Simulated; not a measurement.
# Lattice dynamics of LaAg (Pm-3m), part 2 of 2

Wanted: vibrations and spectra of LaAg (Pm-3m); the cell is already relaxed. After the zone centre comes a 4×4×4 q mesh on a 12×12×12 k mesh.

DFT PBEsol, scalar-relativistic, plane waves, PAW; PAW set soft_1.

So far. Step 2 (Zone-centre response): Before it was imposed, the acoustic sum rule was missed by 2.8e-5 eV/Å². Small misses are needed for a sound result but don't prove that mesh and cutoff are converged. The lowest optical mode is real, 104 cm⁻¹.

### 3. The dispersion

Stability and thermal properties need the whole zone. Linear response on a 4×4×4 q mesh gives force constants as far as a supercell of that size would.

input.yaml reads:

```yaml
crystal:
  lattice:
    - [3.7526062995, 0.0, 0.0]
    - [0.0, 3.7526062995, 0.0]
    - [0.0, 0.0, 3.7526062995]
  atoms:
    - { symbol: La, position: [0.5, 0.5, 0.5] }
    - { symbol: Ag, position: [0.0, 0.0, 0.0] }
kpoints:
  mp_grid: { grid: [12, 12, 12] }
hamiltonian:
  xc: pbesol
  pseudopotentials: { kind: paw, paw: { folder: soft_1 }, xc_functional: pbe }
scf:
  occupations: { method: methfessel_paxton, width: 0.2 }
output:
  eigenvalues: true
phonons:
  method: dfpt
  qmesh: [4, 4, 4]
  temperatures: { t_max: 1000, t_step: 50 }
  qpath:
    path:
      - [[0.0, 0.0, 0.0], [0.0, 0.5, 0.0], [0.5, 0.5, 0.0], [0.0, 0.0, 0.0], [0.5, 0.5, 0.5], [0.0, 0.5, 0.0]]
      - [[0.5, 0.5, 0.5], [0.5, 0.5, 0.0]]
    npoints: 10
```

Started as:

```console
$ dft run input.yaml --threads 4 --pin off --max-ram 10240MiB --backend cpu --events-out ev --progress --plain --runs-dir out
```

Numbers of over 12 decimals in the logs are rounded to 6 here.

The program printed:

```text
[...]
Crystal: 2 atoms, lattice volume = 52.844 Å³
Basis set: ecut = 420 eV, 1021 PW (Γ), exchange–correlation on 54×54×54 points (8 copies of the dense FFT grid, shifted against one another)
Bands: 19, of which v1, the nominal top of the filled ones, is band 15 counted from 1 (14 counted from 0)
Symmetry: 48 space group operations
k-points: 84 of 1728
[...]
SCF iter   1: F=—  HF=-13689.247779 eV  |F-HF|=—  |Δ(HF+E_count)|=         —  Δρ=2.43e-1  dr2=5.18e1  ethr=3.10e-3  ⟨swp⟩=5.9  Hψ=21690  notcnv=0  defer=19
[...]
SCF iter  13: F=-13684.224963 eV  HF=-13684.224963 eV  |F-HF|=5.46e-12  |Δ(HF+E_count)|=  2.13e-10  S|Δr|=    0.00e0  Δρ=1.10e-7  dr2=6.87e-12  ethr=1.00e-12  ⟨swp⟩=11.7  Hψ=14974  notcnv=0
SCF 1 converged in 13 iterations: F = -13684.224963 eV  dr2 = 6.87e-12
[...]
iter 1 solved again at ethr=2.47e-8 eV; its pass at ethr=3.10e-3 eV (dr2=7.40e-6 eV) is discarded
SCF iter   1: F=—  HF=-13684.224961 eV  |F-HF|=—  |Δ(HF+E_count)|=         —  Δρ=1.44e-7  dr2=5.93e-12  ethr=2.47e-8  ⟨swp⟩=3.9  Hψ=11563  notcnv=0
eigensolver tolerance schedule: the retry pair's looser diagonalisation over-reported the residual by 1249536.14 of it (diagonalisation noise at an unbounded share of the residual, at the tolerance the schedule requests for it); recorded, not acted on — ethr = c·dr2/N_el stays at c = 1.0e-1
[...]
SCF iter   2: F=—  HF=-13684.224963 eV  |F-HF|=—  |Δ(HF+E_count)|=   2.01e-6  S|Δr|=    0.00e0  Δρ=9.60e-8  dr2=3.35e-12  ethr=1.00e-12  ⟨swp⟩=6.1  Hψ=7114  notcnv=0
SCF iter   3: F=-13684.224963 eV  HF=-13684.224963 eV  |F-HF|=3.64e-12  |Δ(HF+E_count)|=  1.82e-12  S|Δr|=    0.00e0  Δρ=5.33e-8  dr2=9.64e-13  ethr=1.00e-12  ⟨swp⟩=1.0  Hψ=3544  notcnv=0
SCF 2 converged in 3 iterations: F = -13684.224963 eV  dr2 = 9.64e-13
phonons: the bands overlap, so this run is a metal and interpolates without the dipole-dipole term. If the crystal is really an insulator or semiconductor, its LO-TO splitting is missing
NSCF: frozen V_eff on 84 k-points
WARN: eigensolver did not converge (k=0): 1 band(s) unlocked after 20 sweeps at ethr=1.46e-12 eV (storage-precision floor; scheduled 1.00e-12 eV) (lowest unlocked band 30, counted from 0; max residual 1.46e-4 eV among the unlocked bands, 1.46e-4 eV over every band; other slots of this pass that fall short are told together in one closing line; warning suppressed until the next SCF loop or pass starts)
WARN: eigensolver did not converge in 2 slots of this pass, the one above among them; of largest residual over every band (k=0): 1 band(s) unlocked (lowest unlocked band 30, counted from 0; max residual 1.46e-4 eV among the unlocked bands, 1.46e-4 eV over every band); of lowest unlocked band (k=0): band 30
[...]
DFPT response loops at q = (0, 0, 0) (fractional): preconditioner auto → Kerker (q_TF=auto, 2.483 Å⁻¹) (partly filled bands, converged f_vac=0.000); β = 1.00, the filter's whole step (`scf.mixing.beta` (0.50) is not read by the response loops under this deck's `scf.mixing.preconditioner`; to damp them name `kerker` or `kerker_dos`, under which they read `scf.mixing.beta`, and type it under 1.00, their step now; both keys bind the ground state too); Broyden in place of MSR1
[...]
SCF converged after 13 iterations
[...]
Free energy (F): -13684.224963 eV
[...]
Internal energy: -13684.227410 eV  (E = F + TS)
E sigma→0 (E₀):  -13684.225575 eV
Entropy (-TS):   0.002447 eV (1.224 meV/atom)
Fermi energy:    13.383075 eV
[...]
--- Band table (eV; the first three rows and the last of 84) ---
  k-point 0: bands = [... 11 lower, 8.6888, 8.6888, 8.6888, 13.5466, 13.5466, 14.9678, 14.9678, 14.9678, ... 12 higher]
  k-point 1: bands = [... 11 lower, 8.6871, 8.6871, 8.6924, 13.5262, 13.6065, 14.9269, 14.9658, 14.9658, ... 12 higher]
  k-point 2: bands = [... 11 lower, 8.6833, 8.6833, 8.7024, 13.4692, 13.7282, 14.8062, 14.9558, 14.9558, ... 12 higher]
  k-point 83: bands = [... 11 lower, 9.1010, 9.1010, 11.5995, 11.5995, 11.5995, 13.4475, 15.0191, 15.0191, ... 12 higher]
--- Phonons (Γ-DFPT): 2 representative perturbations + reference (Σ response iterations 6) ---
  ASR residual: 2.257e-5 → 0.000e0 eV/Å²; symmetrization residual: 3.629e-6 eV/Å²
  ASR residual per site (eV/Å²): 1.45e-5 2.26e-5
  Γ frequencies (cm⁻¹): 0.00 0.00 0.00 103.69 103.69 103.69
--- Phonons (arbitrary-q DFPT): 10 irreducible q on the 4×4×4 mesh ---
  q = [0.0000, 0.0000, 0.0000] (star 1, of the zone-centre solve; hermiticity 3.02e-6, symmetrization 2.93e-11): -0.00 -0.00 -0.00 103.69 103.69 103.69
  q = [0.0000, 0.0000, 0.2500] (star 6, 4 solved perturbations in 1848 linear systems a pass and spin channel, the states on 588 of 1728 k-point pairs; hermiticity 8.19e-6, symmetrization 6.72e-13): 36.07 36.07 60.27 96.90 96.90 97.51
[...]
q = [0.0000, 0.2500, -0.5000] (star 12, 6 solved perturbations on 588 of 1728 k-point pairs; hermiticity 1.54e-6, symmetrization 1.91e-13): 23.75 47.50 57.37 77.40 95.44 106.22
[...]
sum rule: each row above includes the acoustic sum rule's correction from the zone centre's row sums; it moved no ω² by more than (0.24 cm⁻¹)²
  mesh force constants: q→R imaginary residual 3.10e-18; ASR residual 2.257e-5 → 0.000e0 eV/Å²; symmetrization residual 2.220e-15 eV/Å²
  interpolated dispersion: 62 rows × 6 modes
  density of states and harmonic sums: on the 16×16×16 q-mesh, interpolated from the force constants of a 4×4×4 supercell (no non-analytic term)
  largest difference from the sums on the solved wave vectors: F 2.71e-2 eV, S 3.24e-5 and C_V 5.53e-6 eV/K
  zero-point energy: 0.025653 eV/cell   skipped modes (ω ≤ 0): 23, of them read as no rigid motion or as one in doubt: 20 (7.764e-2 modes/cell left out, lowest -23.22 cm⁻¹)   left out of the sums: 1.31e-2 of the cell's modes: C_V's classical limit lies that fraction below 3 k_B per atom; for a crystal, a wire or a layer, F and S can be off by more, and a phonons.interpolated_qmesh denser along its periods is the remedy for the sampling
```

Elapsed: 7.4 min, on 4 threads of Arm Neoverse V2, shared host; peak memory 3.2 GiB.

This step gave:

```
sum-rule residual before enforcement                    : 2.26e-5 eV/Å²
lowest frequency on the path                            : -23.22 cm⁻¹
highest frequency on the path or at a solved wavevector : 107.1 cm⁻¹
lowest mode on the q mesh (acoustic modes at Γ apart)   : -23.22 cm⁻¹
```

Frequencies (cm⁻¹) solved at each irreducible wavevector; negative means imaginary. Frequencies by wavevector, by row:

| q in reciprocal lattice units | star | mode 1 | mode 2 | mode 3 | mode 4 | mode 5 | mode 6 |
| --- | --- | --- | --- | --- | --- | --- | --- |
| 0 0 0 | 1 | 0 | 0 | 0 | 103.7 | 103.7 | 103.7 |
| 0 0 0.25 | 6 | 36.1 | 36.1 | 60.3 | 96.9 | 96.9 | 97.5 |
| 0 0 -0.5 | 3 | 64.7 | 64.7 | 70.8 | 79.5 | 79.5 | 99.5 |
| 0 0.25 0.25 | 12 | 26.5 | 45.3 | 72.5 | 86.6 | 89.1 | 103.2 |
| 0 0.25 -0.5 | 12 | 23.8 | 47.5 | 57.4 | 77.4 | 95.4 | 106.2 |
| 0 -0.5 -0.5 | 3 | -23.2 | -23.2 | 53.4 | 75.3 | 107.1 | 107.1 |
| 0.25 0.25 0.25 | 8 | 43.4 | 43.4 | 55.7 | 91.9 | 94.8 | 94.8 |
| 0.25 0.25 -0.5 | 12 | 29.7 | 46.5 | 68.8 | 74.3 | 91.3 | 102.1 |
| 0.25 -0.5 -0.5 | 6 | 34.6 | 34.6 | 64.3 | 72 | 101.2 | 101.2 |
| -0.5 -0.5 -0.5 | 1 | 64.8 | 64.8 | 64.8 | 95.7 | 95.7 | 95.7 |

Interpolated from a 4×4×4 q mesh. Phonon branches along the path, in cm⁻¹:

| point | branch 1 | branch 2 | branch 3 | branch 4 | branch 5 | branch 6 |
| --- | --- | --- | --- | --- | --- | --- |
| Γ | 0 | 0 | 0 | 104 | 104 | 104 |
| halfway | 36 | 36 | 60 | 97 | 97 | 98 |
| X | 65 | 65 | 71 | 80 | 80 | 100 |
| halfway | 24 | 48 | 57 | 77 | 95 | 106 |
| M | -23 | -23 | 53 | 75 | 107 | 107 |
| halfway | 26 | 45 | 73 | 87 | 89 | 103 |
| Γ | 0 | 0 | 0 | 104 | 104 | 104 |
| halfway | 43 | 43 | 56 | 92 | 95 | 95 |
| R | 65 | 65 | 65 | 96 | 96 | 96 |
| halfway | 30 | 46 | 69 | 74 | 91 | 102 |
| X | 65 | 65 | 71 | 80 | 80 | 100 |
| jump to R | 65 | 65 | 65 | 96 | 96 | 96 |
| halfway | 35 | 35 | 64 | 72 | 101 | 101 |
| M | -23 | -23 | 53 | 75 | 107 | 107 |

The phonon branches as a text plot (rows in cm⁻¹):

```
    104 |**       *******************               ****      ***
     99 |  *******  *     *    **    ***    *   ****    ** ***
     94 |    *     *       ** **    *   **** ********     *
     88 |     *   *          *             **    *   **
     83 |      *           ** *      ***          *    *   *
     77 |       ***********                          *****     **
     72 |     ***            **      ***           **    *  ***
     66 |    *  ***                          ****** ******** *
     61 |   *  * ***       **  *            **  *     *   *
     56 |          ********             *  *     *      *     ***
     50 |     *            **       *    ** *     *  *     *
     45 |    *    *       *  *          ****      ***  *    *
     39 |  *                  * *      *
     34 |   *      **                              *  *      *
     28 | *                  ***     **             **
     23 |  *         *   * **  * * **
     18 |                       *
     12 |**         *     *      * *
      7 |*                                                    *
      1 |                         *
     -4 |             *
    -10 |
    -15 |            *  **                                     *
    -20 |             ***                                       *
         Γ      X      M          Γ            R        X|R     M
```

Tetrahedra on a 16×16×16 mesh, mean over bins of 2 cm-1. Interpolated from a 4×4×4 q mesh. Table of phonon density of states by wavenumber; read off at these points:

wavenumber (cm⁻¹), phonon density of states (1/cm⁻¹/cell) and a bar:
```
    -23.0      0.000 
    -19.0      0.004 #
    -15.0      0.004 #
    -13.0      0.003 
     -9.0      0.003 
     -5.0      0.003 
     -1.0      0.003 
      1.0      0.004 #
      5.0      0.004 #
      9.0      0.005 #
     13.0      0.008 #
     15.0      0.010 ##
     19.0      0.016 ##
     23.0      0.025 ####
     27.0      0.046 #######
     29.0      0.060 #########
     33.0      0.067 ##########
     37.0      0.049 #######
     41.0      0.049 #######
     43.0      0.049 #######
     47.0      0.062 #########
     51.0      0.043 ######
     55.0      0.079 ############
     57.0      0.078 ############
     61.0      0.063 #########
     65.0      0.044 ######
     69.0      0.031 #####
     71.0      0.026 ####
     75.0      0.078 ############
     79.0      0.069 ##########
     83.0      0.080 ############
     85.0      0.085 #############
     89.0      0.051 ########
     93.0      0.106 ################
     97.0      0.095 ##############
     99.0      0.111 ################
    103.0      0.202 ##############################
    107.0      0.023 ###
```

The partial phonon density of states has structure finer than the step of the table below, so its rows give means over 5 cm⁻¹, whole bins alone (the curve runs from -32.5 to 120 cm⁻¹). Peaks (cm⁻¹: height): Ag 31.8: 0.037, 76.0: 0.0682, 101.9: 0.0583; La 55.8: 0.0554, 101.9: 0.105.

Phonopy on the run's constants, 15x15x15 mesh, Gaussian sigma 2.0 cm-1. Interpolated from a 4×4×4 q mesh. The partial phonon density of states by wavenumber; means over each step; values in 1/cm⁻¹/cell:

| wavenumber (cm⁻¹) | Ag | La |
| --- | --- | --- |
| -30 | 3.6e-6 | 1.8e-6 |
| -25 | 5.1e-4 | 2.2e-4 |
| -20 | 0.00314 | 0.00138 |
| -15 | 0.00284 | 0.00130 |
| -10 | 0.00168 | 8.2e-4 |
| -5 | 0.00108 | 4.8e-4 |
| 0 | 8.5e-4 | 4.5e-4 |
| 5 | 0.00393 | 0.00196 |
| 10 | 0.00535 | 0.00296 |
| 15 | 0.00462 | 0.00312 |
| 20 | 0.0123 | 0.00866 |
| 25 | 0.0205 | 0.0147 |
| 30 | 0.0332 | 0.0263 |
| 35 | 0.0311 | 0.0245 |
| 40 | 0.0270 | 0.0212 |
| 45 | 0.0303 | 0.0239 |
| 50 | 0.0260 | 0.0297 |
| 55 | 0.0226 | 0.0490 |
| 60 | 0.0226 | 0.0399 |
| 65 | 0.0216 | 0.0221 |
| 70 | 0.0267 | 0.0103 |
| 75 | 0.0575 | 0.00927 |
| 80 | 0.0506 | 0.0207 |
| 85 | 0.0360 | 0.0311 |
| 90 | 0.0336 | 0.0380 |
| 95 | 0.0371 | 0.0556 |
| 100 | 0.0500 | 0.0886 |
| 105 | 0.0341 | 0.0673 |
| 110 | 0.00284 | 0.00650 |
| 115 | 7.3e-6 | 1.8e-5 |

Second derivatives of the energy by pair, one row for each kind of neighbour of each atom listed. Each entry sums the pair over the periodic images of the supercell that the q mesh stands for, and in a polar crystal it holds the long-range dipole part too. Force constants by pair, by row:

| atom | neighbour | distance (Å) | third of the trace (eV/Å²) | along the pair's line (eV/Å²) |
| --- | --- | --- | --- | --- |
| La1 | itself | 0 | 3.049 | – |
| La1 | Ag | 3.25 | -0.2681 | -0.8982 |
| La1 | La | 3.753 | -0.0832 | -0.5736 |
| La1 | La | 5.307 | 0.0189 | -0.0157 |
| La1 | Ag | 6.223 | -0.0117 | -0.0397 |
| La1 | La | 6.5 | -0.0326 | -0.04 |
| Ag2 | itself | 0 | 2.016 | – |
| Ag2 | La | 3.25 | -0.2681 | -0.8982 |
| Ag2 | Ag | 3.753 | 0.0964 | 0.2259 |
| Ag2 | Ag | 5.307 | 0.0047 | -0.0064 |
| Ag2 | La | 6.223 | -0.0117 | -0.0397 |
| Ag2 | Ag | 6.5 | -0.0251 | -0.067 |

Symmetry leaves 10 wavevectors to solve. The lowest mode among them, the acoustic zeros apart, lies at q = (0, -0.5, -0.5) and is imaginary, 23.2i cm⁻¹, so the energy falls along it.

### 4. Isotope substitution

An isotope changes the mass and not the force constants, so no new electronic calculation is needed; the shifts show which modes move this element.

The same force constants with the mass of Ag changed from 107.868 to 108.905 u (phonopy, no LO-TO term). Both lists are sorted by frequency; levels can cross, so a row need not hold one and the same mode. Modes under 3 cm⁻¹ are left out. Isotope shifts, by row:

| q | rank | natural mass (cm⁻¹) | changed mass (cm⁻¹) |
| --- | --- | --- | --- |
| 0 0 0 | 4 | 103.7 | 103.4 |
| 0 0 0 | 5 | 103.7 | 103.4 |
| 0 0 0 | 6 | 103.7 | 103.4 |
| 0 0 0.25 | 1 | 36.07 | 36.01 |
| 0 0 0.25 | 2 | 36.07 | 36.01 |
| 0 0 0.25 | 3 | 60.27 | 60.08 |
| 0 0 0.25 | 4 | 96.9 | 96.61 |
| 0 0 0.25 | 5 | 96.9 | 96.61 |
| 0 0 0.25 | 6 | 97.51 | 97.35 |
| 0 0 -0.5 | 1 | 64.7 | 64.7 |
| 0 0 -0.5 | 2 | 64.7 | 64.7 |
| 0 0 -0.5 | 3 | 70.8 | 70.46 |
| 0 0 -0.5 | 4 | 79.5 | 79.13 |
| 0 0 -0.5 | 5 | 79.5 | 79.13 |
| 0 0 -0.5 | 6 | 99.52 | 99.52 |
| 0 0.25 0.25 | 1 | 26.5 | 26.43 |
| 0 0.25 0.25 | 2 | 45.3 | 45.23 |
| 0 0.25 0.25 | 3 | 72.55 | 72.28 |
| 0 0.25 0.25 | 4 | 86.64 | 86.56 |
| 0 0.25 0.25 | 5 | 89.12 | 88.83 |
| 0 0.25 0.25 | 6 | 103.2 | 103 |

A mode of this element alone would shift by -0.48 %. The highest zone-centre frequency without the field goes from 103.7 to 103.4 cm⁻¹ (-0.3 %). The product of the frequency ratios over all optical modes at Γ is 0.992; the product rule, (m/m′)^(3k/2) (M′/M)^(3/2) with k = 1 such atoms and M the mass of the cell, gives 0.992.

### 5. Summary of results

| Quantity | Value |
| --- | --- |
| space group (within 0.01 Å) | Pm-3m |
| volume per atom | 26.4 Å³ |
| electronic character | no gap on this mesh |
| highest optical mode at the zone centre (no LO-TO term) | 104 cm⁻¹ |
| lowest optical zone-centre mode | 104 cm⁻¹ |
| lowest mode on the q mesh (acoustic modes at Γ apart) | -23.2 cm⁻¹ |
| highest frequency on the path or at a solved wavevector | 107 cm⁻¹ |
| imaginary modes on the 4×4×4 q mesh | yes |

In words: Modes are clearly imaginary (beyond 10i cm⁻¹) at 1 of the 10 irreducible wavevectors, most at q = (0, -0.5, -0.5) (23.2i cm⁻¹), so this structure is not a minimum of the energy. The optical modes at Γ form one degenerate level at 104 cm⁻¹. With no gap, or one that is small against the smearing, the frequencies hang on the k mesh and the smearing, most of all near Kohn anomalies. Spin-orbit coupling is left out, which can matter for the heavy elements here. The PAW files were made for PBE and serve the other functionals too. A phonon run warned that its eigensolver left some bands unconverged in a pass. These are harmonic frequencies at zero temperature: anharmonic shifts, linewidths and thermal expansion are left out.

[Logs are printed without paths, hosts, clocks, repeated set-up lines and the standing remarks that a program may print on its own settings, such as how far it seeks lower states.]

[Hosts, paths, dates, database ids (printed as entryN), source tags and the programs' standing remarks are cut or masked in the printed files.]
